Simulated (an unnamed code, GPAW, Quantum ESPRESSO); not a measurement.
# The valence band of GaS as photoemission sees it

What would valence photoemission of GaS look like, and what sets its shape?

Program: unnamed code, Quantum ESPRESSO 7.5 and GPAW 26.7.0. Level of theory: DFT, PBEsol, plane-wave PAW, default files, scalar-relativistic, in the first sound run; inputs show where later runs differ. Results are calculated unless marked as measured.

**Measured values to reproduce.**

“Photoelectric Properties of GaS1−xSex (0 ≤ x ≤ 1) Layered Crystals” (2024, pmc:11054839) reports for GaS, 2H beta layered hexagonal, by optical absorption, Tauc plot (layered crystal grown by chemical vapour transport with I2, 300 K): band gap (indirect gap from Tauc plot) 2.58 eV [Tauc extrapolation of room-temperature absorption; excitonic effects not separated].

### Step 1. The starting structure

Symmetry: P6_3/mmc, No. 194, hexagonal system. Conventional cell: a = 3.585 Å, b = 3.585 Å, c = 15.500 Å, α = 90.00°, β = 90.00°, γ = 120.00°. Ga has 3 S at 2.34 Å and 1 Ga at 2.48 Å nearest. Nearest to S lie 3 Ga at 2.34 Å. Farther neighbours and most contacts between anions are not listed.

### Step 2. The base run

First the ground state, then the DOS by atom and shell, which the cross sections turn into spectra. The DOS is taken on a denser mesh than the density.

File input.yaml:

```yaml
crystal:
  lattice:
    - [3.585, 0.0, 0.0]
    - [-1.7925, 3.1047010726, 0.0]
    - [0.0, 0.0, 15.5]
  atoms:
    - { symbol: Ga, position: [0.6666666667, 0.3333333333, 0.83] }
    - { symbol: Ga, position: [0.3333333333, 0.6666666667, 0.33] }
    - { symbol: Ga, position: [0.6666666667, 0.3333333333, 0.67] }
    - { symbol: Ga, position: [0.3333333333, 0.6666666667, 0.17] }
    - { symbol: S, position: [0.6666666667, 0.3333333333, 0.4] }
    - { symbol: S, position: [0.3333333333, 0.6666666667, 0.9] }
    - { symbol: S, position: [0.6666666667, 0.3333333333, 0.1] }
    - { symbol: S, position: [0.3333333333, 0.6666666667, 0.6] }
kpoints:
  mp_grid: { grid: [6, 6, 2] }
  band_path:
    path:
      - [[0.0, 0.0, 0.0], [0.5, 0.0, 0.0], [0.333333, 0.333333, 0.0], [0.0, 0.0, 0.0], [0.0, 0.0, 0.5], [0.5, 0.0, 0.5], [0.333333, 0.333333, 0.5], [0.0, 0.0, 0.5]]
      - [[0.5, 0.0, 0.5], [0.5, 0.0, 0.0]]
      - [[0.333333, 0.333333, 0.5], [0.333333, 0.333333, 0.0]]
    npoints: 10
scf:
  occupations: { method: fermi_dirac, width: 0.02 }
  n_extra_bands: 20
hamiltonian:
  xc: pbesol
  pseudopotentials: { kind: paw }
output:
  forces: true
  stress: true
  dos:
    projected: true
    de: 0.05
    e_range: [-28, 12]
    nscf_kmesh: { grid: [12, 12, 4] }
  fatbands: true
  write_density: true
  write_potential: true
  elf: true
  volumetric_format: npy
```

Launch:

```bash
$ dft run input.yaml --threads 4 --pin off --max-ram 8192MiB --backend cpu --events-out ev --progress --plain --runs-dir out
```

Numbers of over 12 decimals in the logs are rounded to 6 here.

Output:

```text
scf.n_extra_bands = 20 over 38 filled bands (N_el = 76.0): the run solves 58 bands
Engine: dft, x86_64-unknown-linux-gnu
Pseudopotentials: kind: paw
Pseudopotential: Ga, paw, valence charge 13, recommended cutoff 420 eV (normal), Ga.paw
Pseudopotential: S, paw, valence charge 6, recommended cutoff 420 eV (normal), S.paw
Functional definition: PBEsol
  exchange = pbesol_x
  correlation = pbesol_c
Crystal: 8 atoms, lattice volume = 172.520 Å³
Basis set: ecut = 420 eV, 3333 PW (Γ), exchange–correlation on 48×48×216 points (8 copies of the dense FFT grid, shifted against one another)
Bands: 58, of which v1, the nominal top of the filled ones, is band 38 counted from 1 (37 counted from 0)
Symmetry: 24 space group operations
Space group: P63/mmc (ITA 194), of the structure as read, at distance tolerance 5.6e-5 Å
k-points: 14 of 72
Non-local potential: Ga, projectors of the file, l = 0: 2, l = 1: 2, l = 2: 3, l = 3: 1
Non-local potential: S, projectors of the file, l = 0: 2, l = 1: 2, l = 2: 2
PAW form: soft (Blöchl's): semilocal exchange-correlation on the pseudo side does not see the compensation charge
PAW frozen core: Ga, regenerated for the run's functional, and the local potential with it (the file was generated under x = pbe(κ = 0.804, μ = 0.219515), c = pbe(β = 0.066725))
PAW frozen core: S, regenerated for the run's functional, and the local potential with it (the file was generated under x = pbe(κ = 0.804, μ = 0.219515), c = pbe(β = 0.066725))
PAW one-centre angular grid: Ga, 590 points (default); XC on 64 Gauss nodes
PAW one-centre angular grid: S, 110 points (default); XC on 64 Gauss nodes
Initial density: superposition of atomic densities (neutral atoms: chi_scale 0, normalization atom), corrected by the library's trained network
Initial wavefunctions: pseudopotential atomic-orbital guess
Functional: x = pbesol(κ = 0.804, μ = 0.123457), c = pbesol(β = 0.046)
SCF iter   1: F=—  HF=-18517.632330 eV  |F-HF|=—  |Δ(HF+E_count)|=         —  Δρ=4.95e-3  dr2=7.28e-2  ethr=1.77e-3  ⟨swp⟩=5.9  Hψ=3326  notcnv=0  defer=30
preconditioner: auto → Resta (q_TF=auto, 2.380 Å⁻¹)  ε∞=3.2  [insulator: Δε(μ)=1.399 eV  Ē_g=16.540 eV  σ=0.020 eV  W_gap=1.00  n_scr=52 (ndim 8)  ℏωp=24.6 eV  f_vac=0.035  D(μ)=0.00/eV (n_scr^D=0)  ε∞_Penn≈3.2]
SCF iter   2: F=—  HF=-18517.615087 eV  |F-HF|=—  |Δ(HF+E_count)|=   1.72e-2  Δρ=1.50e-3  dr2=4.93e-3  ethr=9.57e-5  ⟨swp⟩=2.6  Hψ=1165  notcnv=0  defer=217
SCF iter   3: F=—  HF=-18517.614412 eV  |F-HF|=—  |Δ(HF+E_count)|=   6.75e-4  Δρ=6.46e-4  dr2=8.13e-4  ethr=6.48e-6  ⟨swp⟩=2.0  Hψ=768  notcnv=0  defer=217
SCF iter   4: F=—  HF=-18517.614435 eV  |F-HF|=—  |Δ(HF+E_count)|=   2.28e-5  Δρ=1.16e-4  dr2=2.80e-5  ethr=1.07e-6  ⟨swp⟩=2.0  Hψ=812  notcnv=0  defer=217
SCF iter   5: F=—  HF=-18517.614506 eV  |F-HF|=—  |Δ(HF+E_count)|=   7.09e-5  Δρ=4.13e-5  dr2=2.10e-6  ethr=3.68e-8  ⟨swp⟩=2.0  Hψ=1095  notcnv=0  defer=217
SCF iter   6: F=—  HF=-18517.614508 eV  |F-HF|=—  |Δ(HF+E_count)|=   1.47e-6  Δρ=2.11e-5  dr2=7.53e-7  ethr=2.76e-9  ⟨swp⟩=2.0  Hψ=1127  notcnv=0  defer=217
SCF iter   7: F=—  HF=-18517.614507 eV  |F-HF|=—  |Δ(HF+E_count)|=   4.37e-7  Δρ=6.93e-6  dr2=1.03e-7  ethr=9.90e-10  ⟨swp⟩=2.0  Hψ=1127  notcnv=0  defer=217
SCF iter   8: F=-18517.614507 eV  HF=-18517.614507 eV  |F-HF|=3.54e-9  |Δ(HF+E_count)|=   3.02e-8  Δρ=1.61e-6  dr2=5.90e-9  ethr=1.32e-10  ⟨swp⟩=14.1  Hψ=5987  notcnv=0
SCF 1 converged in 8 iterations: F = -18517.614507 eV  dr2 = 5.90e-9
  greatest PAW one-centre occupation: 0.995 electrons in one spin orbital (limit 2), on the Ga atom at site 3 (counted from 0), in its partial waves of l = 2
NSCF: frozen V_eff on 93 k-points
NSCF: frozen V_eff on 57 k-points
SCF converged after 8 iterations
Free energy (F): -18517.614507 eV
Harris-Foulkes:  -18517.614507 eV  (|F-HF|=3.54e-9)
Internal energy: -18517.614507 eV  (E = F + TS)
E sigma→0 (E₀):  -18517.614507 eV
Fermi energy:    6.983410 eV
--- Per-component energies (eV) ---
  E_band       = -323.552940
  E_kinetic    = 887.245605
  E_local      = -9996.431019  (includes V_loc(G=0)·N_el)
  E_nonlocal   = 1820.589665
  E_hartree    = 4606.372891
  E_xc         = -656.703784
  E_vxc        = -579.475384  (∫ρ·V_xc dr)
  E_paw        = -10136.614343  (= ΣΔE_a)
  E_vpaw       = -1668.233983  (= ΣTr[D̂ρ^β])
  E_aug_tail   = -0.000447  (compensation charges beyond the density's cutoff)
  E_ewald      = -5045.772784
  E_core_change = 3.699709  (= ΣΔE_core)
  E_smearing   = -0.000000  (= −TS)
  E_closure    = -0.000000  (closes the sum)
  Σ components = -18517.614507   (vs F -18517.614507, Δ=0.00e0)
--- Forces (eV/Å), atoms counted from 1 ---
  atom   1  Ga    -0.00000000     0.00000000    -0.20946628
  atom   2  Ga     0.00000000    -0.00000000    -0.20946628
  atom   3  Ga     0.00000000     0.00000000     0.20946628
  atom   4  Ga     0.00000000    -0.00000000     0.20946628
  atom   5  S     -0.00000000     0.00000000    -0.11128500
  atom   6  S      0.00000000    -0.00000000    -0.11128500
  atom   7  S      0.00000000     0.00000000     0.11128500
  atom   8  S     -0.00000000    -0.00000000     0.11128500
  max |Σ_I F_I| component: 9.25e-18 eV/Å
--- Stress (GPa, compression-positive) ---
       -0.647103      -0.000000       0.000000
        0.000000      -0.647103       0.000000
        0.000000       0.000000      -1.154919
  P = ⅓ Tr σ = -0.8164 GPa (-8.164 kbar)
--- Band table (eV; the first three rows and the last of 14) ---
  k-point 0: bands = [... 34 lower, 4.7667, 4.8356, 4.8356, 6.2638, 7.7990, 8.5169, 8.9769, 9.1911, ... 16 higher]
  k-point 1: bands = [... 34 lower, 4.8051, 4.8051, 5.5093, 5.5093, 8.2581, 8.2581, 9.0648, 9.0648, ... 16 higher]
  k-point 2: bands = [... 34 lower, 4.3538, 4.4916, 5.1597, 6.0487, 8.9199, 9.2018, 9.2561, 9.5416, ... 16 higher]
  k-point 13: bands = [... 34 lower, 3.6900, 3.6900, 4.4140, 4.4140, 8.1584, 8.1584, 9.2593, 9.2593, ... 16 higher]
```

Wall time 13 s (4 threads of Intel Xeon at 2.60GHz (Ice Lake), shared host); peak memory 0.84 GiB; 50 s of CPU time.

The column dr2 measures how far the density is from self-consistency, as an energy; F and HF (Harris–Foulkes) agree once it is small.

This step gave:

| Item | Value |
| --- | --- |
| free energy | -18517.6145 eV |
| Fermi energy | 6.983 eV |
| symmetry operations | 24 |
| pressure | -0.8164 GPa |
| gap on the k-mesh | 1.461 eV |
| zero of energy | valence-band maximum |
| share of occupied states in no projected shell | 0.0032 of the occupied states in the window |
| gap on the path | 1.461 eV |
| least direct gap on the path | 1.535 eV |
| valence top on path | 0 eV |

Electronic bands along the path, in eV, zero at the valence-band maximum; v1 is the highest filled band, c1 the lowest empty one:

```
    point     v4     v3     v2     v1    c1    c2    c3    c4
        Γ  -1.50  -1.43  -1.43   0.00  1.53  2.25  2.71  2.93
  halfway  -2.24  -2.08  -1.02  -0.60  2.24  2.68  2.69  2.80
        M  -2.60  -2.38  -2.23  -1.66  1.46  1.58  1.96  2.28
  halfway  -2.71  -2.26  -2.19  -1.66  2.16  2.18  2.40  3.04
        K  -2.38  -2.38  -1.98  -1.98  1.66  2.20  3.12  3.12
  halfway  -2.68  -2.33  -0.97  -0.78  2.86  3.07  3.12  3.30
        Γ  -1.50  -1.43  -1.43   0.00  1.53  2.25  2.71  2.93
  halfway  -1.44  -1.44  -1.26  -0.24  1.71  2.19  2.73  2.89
        A  -1.46  -1.46  -0.75  -0.75  1.99  1.99  2.80  2.80
  halfway  -2.13  -2.13  -0.75  -0.75  2.40  2.40  2.77  2.77
        L  -2.60  -2.60  -1.94  -1.94  1.67  1.67  1.95  1.95
  halfway  -2.46  -2.46  -1.87  -1.87  2.18  2.18  2.67  2.67
        H  -2.57  -2.57  -1.85  -1.85  1.90  1.90  3.00  3.00
  halfway  -2.74  -2.74  -0.83  -0.83  2.98  2.98  3.20  3.20
        A  -1.46  -1.46  -0.75  -0.75  1.99  1.99  2.80  2.80
jump to L  -2.60  -2.60  -1.94  -1.94  1.67  1.67  1.95  1.95
  halfway  -2.62  -2.44  -2.15  -1.74  1.51  1.71  1.87  2.19
        M  -2.60  -2.38  -2.23  -1.66  1.46  1.58  1.96  2.28
jump to H  -2.57  -2.57  -1.85  -1.85  1.90  1.90  3.00  3.00
  halfway  -2.48  -2.48  -1.90  -1.90  1.72  2.10  3.05  3.05
        K  -2.38  -2.38  -1.98  -1.98  1.66  2.20  3.12  3.12
```

Of the projections kept (Ga s, Ga p, S s, S p, not projected), the largest for each band there; the rest of the weight can lie on other orbitals:

```
point        v4        v3         v2         v1         c1         c2         c3         c4
    Γ  S p 0.73  S p 0.90   S p 0.90   S p 0.76  Ga s 0.40   S p 0.29  Ga p 0.40  Ga p 0.40
    M  S p 0.79  S p 0.82   S p 0.45   S p 0.47  Ga p 0.51  Ga s 0.49  Ga p 0.47  Ga s 0.41
    K  S p 0.87  S p 0.87  Ga p 0.54  Ga p 0.54  Ga p 0.50  Ga p 0.55  Ga s 0.55  Ga s 0.55
    Γ  S p 0.73  S p 0.90   S p 0.90   S p 0.76  Ga s 0.40   S p 0.29  Ga p 0.40  Ga p 0.40
    A  S p 0.90  S p 0.90   S p 0.69   S p 0.69  Ga s 0.33  Ga s 0.33  Ga p 0.42  Ga p 0.42
    L  S p 0.80  S p 0.80   S p 0.47   S p 0.47  Ga p 0.47  Ga p 0.47  Ga s 0.41  Ga s 0.41
```

The DOS has structure finer than the step of the table below, so its rows give means over 1 eV, whole bins alone (the curve runs from -16.6 to 8.79 eV). Peaks (eV: height): total -15.1: 44.8, -14.7: 106; S 3p -6.5: 3.37, -4.2: 4.17, -2.3: 7.44, 2.9: 2.40; Ga 4p 2.2: 2.41, 4.4: 4.09, 5.1: 6.83, 7.6: 2.36; S 3s -15.1: 4.62, -12.4: 5.56, -6.6: 0.918; Ga 4s -7.3: 3.18, -6.6: 3.41, 2.9: 2.96, 5.1: 0.479.

DOS against E, zero at the valence-band maximum; means over each step; values in states/eV/cell:

```
E (eV)    total     S 3p    Ga 4p     S 3s   Ga 4s    Ga 3d
   -16        0        0        0        0       0        0
   -15     38.5    0.148    0.206    0.822  0.0822     37.2
   -14     2.66   0.0214    0.161    0.574   0.215     1.68
   -13     3.76   0.0689    0.695     2.13   0.352    0.505
   -12     3.12   0.0224    0.531     2.06  0.0932    0.412
   -11        0        0        0        0       0        0
   -10        0        0        0        0       0        0
    -9        0        0        0        0       0        0
    -8    0.146   0.0581  0.00878  0.00244  0.0743   6.1e-4
    -7     4.51     1.62    0.557    0.326    1.96   0.0207
    -6     1.91    0.898    0.260    0.140   0.586  0.00994
    -5     1.36    0.771    0.200    0.113   0.259  0.00891
    -4     5.00     3.17     1.33    0.159   0.281   0.0278
    -3     6.98     5.27     1.34    0.121   0.146   0.0469
    -2     5.58     4.05     1.15   0.0819   0.218   0.0366
    -1     2.22     1.38    0.564   0.0246   0.197  0.00913
     0    0.284    0.203   0.0529  0.00302  0.0189  0.00141
     1  0.00838  0.00187  0.00423  0.00107  5.7e-4        0
     2     3.41     1.01     1.30    0.223   0.579   0.0125
     3     4.56     1.39    0.986    0.230    1.63  0.00652
     4     4.06    0.598     2.19    0.251   0.212  0.00583
     5     7.32     1.28     4.03    0.236   0.319  0.00872
     6     2.13    0.253     1.14   0.0657   0.135  0.00136
     7     4.77    0.377     1.79    0.119  0.0747  0.00224
     8     5.30    0.352     1.31   0.0890  0.0837  0.00212
```

Simulated valence spectra by photon energy, shown to 13 eV, since a deeper line would dwarf them at some energies; the 100 % can be that line's tail at the edge; this run's widths, added to any smearing of the DOS itself: Gaussian 0.35 eV, Lorentzian 0.1 eV. Table of intensity by binding energy, zero at the valence-band maximum; values in % of the maximum within 13 eV:

```
binding energy (eV)  21.2 eV  100 eV  250 eV  1486.7 eV  5414.7 eV
                 -1    0.391   0.436   0.382      0.226      0.140
                  0     3.03    2.37    1.82       1.23      0.820
                  1     28.4    20.5    15.4       11.8       9.02
                  2     58.0    42.0    31.3       21.4       13.4
                  3     85.6    62.3    46.1       30.0       16.6
                  4     55.7    40.8    30.9       24.3       17.9
                  5     11.6    10.6    8.30       8.11       8.65
                  6     12.9    12.5    9.87       10.9       13.3
                  7     18.6    21.5    17.6       25.2       36.3
                  8    0.990    1.84    1.73       1.46       1.69
                  9    0.265    1.43    1.51      0.787      0.524
                 10    0.151    1.93    2.10       1.00      0.547
                 11    0.102    3.31    3.61       1.84       1.09
                 12        -    38.5    38.7       36.9       36.0
```

Maxima picked by a test of local sharpness, so broad peaks and shoulders can be missing; peaks within 0.45 eV of a curve's cut are left out. Valence peaks, by row:

```
photon energy (eV)  binding energy (eV)  height (% of the maximum within 13 eV)  main shell  its share (%)
              21.2                 7.28                                   20.61        S 3p          94.31
              21.2                 6.58                                   38.73        S 3p          85.99
              21.2                 4.18                                   59.69        S 3p          87.24
              21.2                 2.53                                     100        S 3p          93.95
              21.2                 1.03                                    28.7        S 3p          88.66
               100                14.78                                    3355       Ga 3d          99.71
               100                12.38                                     100       Ga 3d          52.89
               100                 7.28                                   23.37        S 3p           59.8
               100                 6.58                                   39.45        S 3p          60.69
               100                 4.18                                   43.65        S 3p          85.77
               100                 2.53                                   73.64        S 3p          91.71
               100                 1.03                                   20.64        S 3p          88.64
               250                14.78                                    3800       Ga 3d          99.79
               250                12.38                                     100       Ga 3d          59.95
               250                 7.28                                   18.89        S 3p          51.35
               250                 6.58                                   31.83        S 3p          52.21
               250                 4.18                                   33.09        S 3p          78.54
               250                 2.53                                   53.94        S 3p          86.93
               250                 1.03                                   15.51        S 3p           81.9
              1487                14.78                                    1337       Ga 3d          99.01
              1487                12.38                                     100        S 3s          72.26
              1487                 7.28                                   27.01       Ga 4s          67.38
              1487                 6.58                                   43.55       Ga 4s          49.62
              1487                 4.18                                   26.35        S 3p          50.66
              1487                 2.53                                   33.62        S 3p          71.64
              5415                14.78                                   267.6       Ga 3d          94.09
              5415                12.38                                     100        S 3s          87.71
              5415                 7.28                                   40.74       Ga 4s           86.7
              5415                 6.63                                   58.83       Ga 4s          71.51
              5415                 4.23                                   19.82       Ga 4s          35.46
              5415                 2.53                                   17.56        S 3p           46.3
              5415                 1.78                                   14.18       Ga 4s          40.96
```

(Part 1 of 9 ends here.)

[Logs are printed without paths, hosts, clocks, repeated set-up lines and the standing remarks that a program may print on its own settings, such as how far it seeks lower states.]

[Hosts, paths, dates, database ids (printed as entryN), source tags and the programs' standing remarks are cut or masked in the printed files.]

[Maps of the electrostatic potential energy from the unnamed code leave out the sawtooth potential of an applied field or a dipole correction, so their vacuum need not be flat; work functions include it.]

[Peak lists hold at most the 14 tallest peaks of each spectrum; further lines can be left out.]
